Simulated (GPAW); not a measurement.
# CrPbO3: what the settings do to the optical spectrum

Aim: to see which settings the spectrum of CrPbO3 depends on, and what each costs.

Main program and level: GPAW 26.7.0; DFT, LDA, plane-wave PAW (GPAW data sets), scalar-relativistic, RPA, optical limit.

Most raw output is cut from this account.

### Step 1. The starting structure

It takes space group Pm-3m (No. 221, cubic). The conventional cell has a = 3.917 Å, b = 3.917 Å, c = 3.917 Å, α = 90.00°, β = 90.00°, γ = 90.00°. Pb has 12 O at 2.77 Å nearest. Nearest to Cr lie 6 O at 1.96 Å. Nearest to O lie 2 Cr at 1.96 Å and 4 Pb at 2.77 Å. Farther neighbours and most contacts between anions are not listed.

As a file:

```
Pb Cr O
1.0
     3.91706    0.00000    0.00000
     0.00000    3.91706    0.00000
     0.00000    0.00000    3.91706
Pb Cr O
1 1 3
Direct
  0.50000 0.50000 0.50000
  0.00000 0.00000 0.00000
  0.50000 0.00000 0.00000
  0.00000 0.50000 0.00000
  0.00000 0.00000 0.50000
```

### Step 2. Ground state

The self-consistent density comes first; it also tells whether there is a gap, which decides the occupations and the need for a Drude term.

This step: DFT, LDA, plane-wave PAW (GPAW data sets), scalar-relativistic, ground state (GPAW 26.7.0).

File gs.py:

```python
from ase import Atoms
from ase.dft.bandgap import bandgap
from gpaw import GPAW, PW, FermiDirac

atoms = Atoms(['Pb', 'Cr', 'O', 'O', 'O'],
              cell=[[3.917057000000, 0.000000000000, 0.000000000000],
                    [0.000000000000, 3.917057000000, 0.000000000000],
                    [0.000000000000, 0.000000000000, 3.917057000000]],
              scaled_positions=[[0.500000000000, 0.500000000000, 0.500000000000],
                                [0.000000000000, 0.000000000000, 0.000000000000],
                                [0.500000000000, 0.000000000000, 0.000000000000],
                                [0.000000000000, 0.500000000000, 0.000000000000],
                                [0.000000000000, 0.000000000000, 0.500000000000]],
              pbc=[True, True, True])
atoms.set_initial_magnetic_moments([0.0, 3.0, 0.0, 0.0, 0.0])
atoms.calc = GPAW(mode=PW(400), xc='LDA', kpts={'size': (6, 6, 6), 'gamma': True},
                  occupations=FermiDirac(0.05), maxiter=150, txt='gs.txt')
print('energy (eV)', atoms.get_potential_energy())
print('Fermi level (eV)', atoms.calc.get_fermi_level())
print('valence electrons', atoms.calc.get_number_of_electrons())
print('gap (eV)', bandgap(atoms.calc, output=None)[0])
print('direct gap (eV)', bandgap(atoms.calc, direct=True, output=None)[0])
print('moments', atoms.get_magnetic_moments().round(3).tolist())
atoms.calc.write('gs.gpw')
```

The run is started by

```console
> OMP_NUM_THREADS=1 python gs.py
```

Run time: 25 s. Hardware: 1 thread of Arm Neoverse V2, shared host; peak memory 0.17 GiB.

This step gave:

```
energy       : -34.52 eV
Fermi energy : 7.265 eV
electrons    : 38
site moments : -0.008, 1.904, -0.012, -0.012, -0.012 μB
```

There are states at the Fermi level within the smearing, so the occupations stay smeared and the carriers get a Drude term.

### Step 3. Bands for the response

The response needs many more empty bands than the density does.

This step: DFT, LDA, plane-wave PAW (GPAW data sets), scalar-relativistic, bands at fixed density (GPAW 26.7.0).

File nscf.py:

```python
from ase.dft.bandgap import bandgap
from gpaw import GPAW, FermiDirac

calc = GPAW('gs.gpw').fixed_density(kpts={'size': (8, 8, 8), 'gamma': True}, nbands=47, convergence={'bands': 41},
                                    occupations=FermiDirac(0.05), txt='nscf.txt')
print('gap (eV)', bandgap(calc, output=None)[0])
print('direct gap (eV)', bandgap(calc, direct=True, output=None)[0])
print('top band over the Fermi level (eV)', min(calc.get_eigenvalues(kpt=k)[40] for k in range(len(calc.get_ibz_k_points()))) - calc.get_fermi_level())
calc.write('full.gpw', mode='all')
```

The run is started by

```console
> OMP_NUM_THREADS=1 python nscf.py
```

Wall time 62 s (1 thread); peak memory 0.23 GiB.

### Step 4. Dielectric function, RPA

Local fields let the induced charge screen the field inside the cell, which as a rule lowers ε, most along directions where the density is uneven.

This step: DFT, LDA, plane-wave PAW (GPAW data sets), scalar-relativistic, RPA, optical limit (GPAW 26.7.0).

File df.py:

```python
from gpaw.response.df import DielectricFunction

df = DielectricFunction('full.gpw', frequencies={'type': 'nonlinear', 'domega0': 0.03, 'omega2': 8},
                        ecut=80,
                        eta=0.1,
                        nbands=41,
                        rate=0.2,
                        txt='df.txt')
for direction in ['x']:
    df.get_dielectric_function(xc='RPA', direction=direction, filename=f'df_{direction}.csv')
```

The run is started by

```console
> OMP_NUM_THREADS=1 python df.py
```

It took 14 s on 1 thread; peak memory 0.45 GiB.

Read-outs, printed or worked out from the files:

| Item | Value |
| --- | --- |
| centre of weight of the strongest loss peak in the window | 10.87 eV |

The Im ε, E ∥ x has structure finer than the step of the table below, so its rows give means over 0.5 eV, whole bins alone (the curve runs from 0.619 to 15.0 eV). Peaks (eV: height): 2.78: 9.30, 3.26: 9.82, 5.27: 8.33, 6.02: 7.40, 7.55: 7.01, 8.45: 6.19, 9.02: 5.43.

Sum at mesh points, not converged in k. Im ε, E ∥ x against photon energy; means over each step:

```
photon energy (eV)  Im ε, E ∥ x
               1.0         6.45
               1.5         4.83
               2.0         4.71
               2.5         5.97
               3.0         8.64
               3.5         7.63
               4.0         7.01
               4.5         6.20
               5.0         6.88
               5.5         7.70
               6.0         6.81
               6.5         6.68
               7.0         5.61
               7.5         6.32
               8.0         5.50
               8.5         5.28
               9.0         4.35
               9.5         2.67
              10.0         1.74
              10.5         1.39
              11.0         1.48
              11.5         1.41
              12.0         1.71
              12.5         1.79
              13.0         2.22
              13.5         3.12
              14.0         3.41
              14.5         3.24
```

### Step 5. Broadening, 0.5 eV

Only the lines' width or shape changes, not the transitions.

df.py: that of step 4 with these lines changed.

```diff
@@ -4,3 +4,3 @@
                         ecut=80,
-                        eta=0.1,
+                        eta=0.5,
                         nbands=41,
```

The run is started by

```console
> OMP_NUM_THREADS=1 python df.py
```

It took 14 s on 1 thread; peak memory 0.45 GiB.

The Im ε has structure finer than the step of the table below, so its rows give means over 0.25 eV, whole bins alone (the curve runs from 0.619 to 15.0 eV). Peaks (eV: height): base run 2.780: 9.30, 3.261: 9.82, 5.270: 8.33, 6.021: 7.40, 7.554: 7.01, 8.454: 6.19, 9.023: 5.43; broadening, 0.5 eV 3.220: 6.90.

The runs together. Im ε against photon energy; means over each step:

```
photon energy (eV)  base run  broadening, 0.5 eV
              0.75      10.3                10.6
              1.00      5.86                6.89
              1.25      5.56                5.48
              1.50      4.88                4.90
              1.75      4.31                4.72
              2.00      5.09                4.80
              2.25      3.92                5.08
              2.50      5.80                5.69
              2.75      8.88                6.39
              3.00      8.09                6.78
              3.25      9.15                6.88
              3.50      7.09                6.74
              3.75      7.38                6.57
              4.00      6.93                6.42
              4.25      6.46                6.27
              4.50      6.37                6.18
              4.75      5.82                6.22
              5.00      6.87                6.42
              5.25      8.11                6.63
              5.50      7.88                6.62
              5.75      6.51                6.47
              6.00      7.07                6.34
              6.25      6.63                6.22
              6.50      6.83                6.07
              6.75      6.31                5.86
              7.00      5.51                5.65
              7.25      5.49                5.57
              7.50      6.58                5.56
              7.75      6.39                5.44
              8.00      5.50                5.18
              8.25      4.96                4.92
              8.50      5.66                4.68
              8.75      4.53                4.35
              9.00      4.85                3.94
              9.25      3.14                3.45
              9.50      2.69                2.98
              9.75      2.23                2.57
             10.00      1.65                2.25
             10.25      1.56                2.02
             10.50      1.34                1.87
             10.75      1.38                1.79
             11.00      1.54                1.76
             11.25      1.38                1.74
             11.50      1.39                1.75
             11.75      1.64                1.80
             12.00      1.75                1.86
             12.25      1.60                1.92
             12.50      1.78                2.02
             12.75      2.10                2.16
             13.00      2.21                2.33
             13.25      2.46                2.54
             13.50      3.15                2.76
             13.75      3.58                2.93
             14.00      3.47                2.99
             14.25      3.18                2.99
             14.50      3.29                2.97
             14.75      3.22                2.95
```

### Step 6. Local-field cutoff, 100 eV

Local fields come from the short-wavelength part of the response; the cutoff sets how many plane waves describe it.

df.py: that of step 5 with these lines changed.

```diff
@@ -3,4 +3,4 @@
 df = DielectricFunction('full.gpw', frequencies={'type': 'nonlinear', 'domega0': 0.03, 'omega2': 8},
-                        ecut=80,
-                        eta=0.5,
+                        ecut=100,
+                        eta=0.1,
                         nbands=41,
```

The run is started by

```console
> OMP_NUM_THREADS=1 python df.py
```

The job ended after 17 s (1 thread; peak memory 0.71 GiB).

This step gave:

- centre of weight of the strongest loss peak in the window: 10.82 eV

The Im ε has structure finer than the step of the table below, so its rows give means over 0.5 eV, whole bins alone (the curve runs from 0.619 to 15.0 eV). Peaks (eV: height): base run 2.78: 9.30, 3.26: 9.82, 5.27: 8.33, 6.02: 7.40, 7.55: 7.01, 8.45: 6.19, 9.02: 5.43; local-field cutoff, 100 eV 2.02: 5.25, 2.82: 9.30, 3.26: 9.81, 5.27: 8.46, 6.02: 7.52, 7.55: 7.07, 9.02: 5.07.

The runs together. Im ε against photon energy; means over each step:

```
photon energy (eV)  base run  local-field cutoff, 100 eV
               1.0      6.45                        6.45
               1.5      4.83                        4.83
               2.0      4.71                        4.71
               2.5      5.97                        5.96
               3.0      8.64                        8.64
               3.5      7.63                        7.62
               4.0      7.01                        7.04
               4.5      6.20                        6.23
               5.0      6.88                        6.93
               5.5      7.70                        7.83
               6.0      6.81                        6.94
               6.5      6.68                        6.86
               7.0      5.61                        5.71
               7.5      6.32                        6.37
               8.0      5.50                        5.35
               8.5      5.28                        4.83
               9.0      4.35                        4.11
               9.5      2.67                        2.60
              10.0      1.74                        1.66
              10.5      1.39                        1.29
              11.0      1.48                        1.34
              11.5      1.41                        1.27
              12.0      1.71                        1.58
              12.5      1.79                        1.68
              13.0      2.22                        2.10
              13.5      3.12                        2.89
              14.0      3.41                        3.19
              14.5      3.24                        3.04
```

The centre of weight of the strongest loss peak goes from 10.9 to 10.8 eV, at about the same cost with the bands' step included (this step alone took 17 s, against 14 s).

### Step 7. Tetrahedron sum

Tetrahedron integration interpolates energies linearly between mesh points.

df.py: that of step 6 with these lines changed.

```diff
@@ -3,5 +3,6 @@
 df = DielectricFunction('full.gpw', frequencies={'type': 'nonlinear', 'domega0': 0.03, 'omega2': 8},
-                        ecut=100,
+                        ecut=80,
                         eta=0.1,
                         nbands=41,
+                        integrationmode='tetrahedron integration',
                         rate=0.2,
```

The run is started by

```console
> OMP_NUM_THREADS=1 python df.py
```

It took 21 s on 1 thread; peak memory 0.47 GiB.

Numbers from this step:

```
centre of weight of the strongest loss peak in the window : 10.92 eV
```

The tetrahedron sum gives smoother curves; where it departs from the point sum, at least one of the two isn't converged on this mesh.

The Im ε has structure finer than the step of the table below, so its rows give means over 0.5 eV, whole bins alone (the curve runs from 0.619 to 15.0 eV). Peaks (eV: height): base run 2.78: 9.30, 3.26: 9.82, 5.27: 8.33, 6.02: 7.40, 7.55: 7.01, 8.45: 6.19, 9.02: 5.43; tetrahedron sum 3.10: 9.14, 5.51: 7.57, 13.86: 3.93.

The runs together. The Im ε by photon energy; means over each step:

```
photon energy (eV)  base run  tetrahedron sum
               1.0      6.45             6.59
               1.5      4.83             4.90
               2.0      4.71             4.37
               2.5      5.97             6.41
               3.0      8.64             8.45
               3.5      7.63             7.81
               4.0      7.01             7.25
               4.5      6.20             6.39
               5.0      6.88             6.55
               5.5      7.70             7.31
               6.0      6.81             6.70
               6.5      6.68             6.94
               7.0      5.61             6.38
               7.5      6.32             6.12
               8.0      5.50             5.68
               8.5      5.28             5.16
               9.0      4.35             4.57
               9.5      2.67             2.90
              10.0      1.74             1.84
              10.5      1.39             1.36
              11.0      1.48             1.41
              11.5      1.41             1.36
              12.0      1.71             1.60
              12.5      1.79             1.82
              13.0      2.22             2.24
              13.5      3.12             3.15
              14.0      3.41             3.58
              14.5      3.24             3.36
```

The centre of weight of the strongest loss peak stays at 10.9 eV, at about the same cost with the bands' step included (this step alone took 21 s, against 14 s).

### Step 8. Coarser mesh, 6×6×6

The spectrum is a sum over the zone, so the mesh is the first thing to converge.

This step: DFT, LDA, plane-wave PAW (GPAW data sets), scalar-relativistic, bands at fixed density (GPAW 26.7.0).

nscf.py: that of step 3 with these lines changed.

```diff
@@ -3,3 +3,3 @@
 
-calc = GPAW('gs.gpw').fixed_density(kpts={'size': (8, 8, 8), 'gamma': True}, nbands=47, convergence={'bands': 41},
+calc = GPAW('gs.gpw').fixed_density(kpts={'size': (6, 6, 6), 'gamma': True}, nbands=47, convergence={'bands': 41},
                                     occupations=FermiDirac(0.05), txt='nscf.txt')
```

The run is started by

```console
> OMP_NUM_THREADS=1 python nscf.py
```

Run time: 36 s. Hardware: 1 thread; peak memory 0.2 GiB.

(Continued in part 2 of 2.)

[Machine, clock and banner lines and Python warnings are left out of the logs.]

[Logs are printed without paths, hosts, clocks, repeated set-up lines and the standing remarks that a program may print on its own settings, such as how far it seeks lower states.]

[Hosts, paths, dates, database ids (printed as entryN), source tags and the programs' standing remarks are cut or masked in the printed files.]
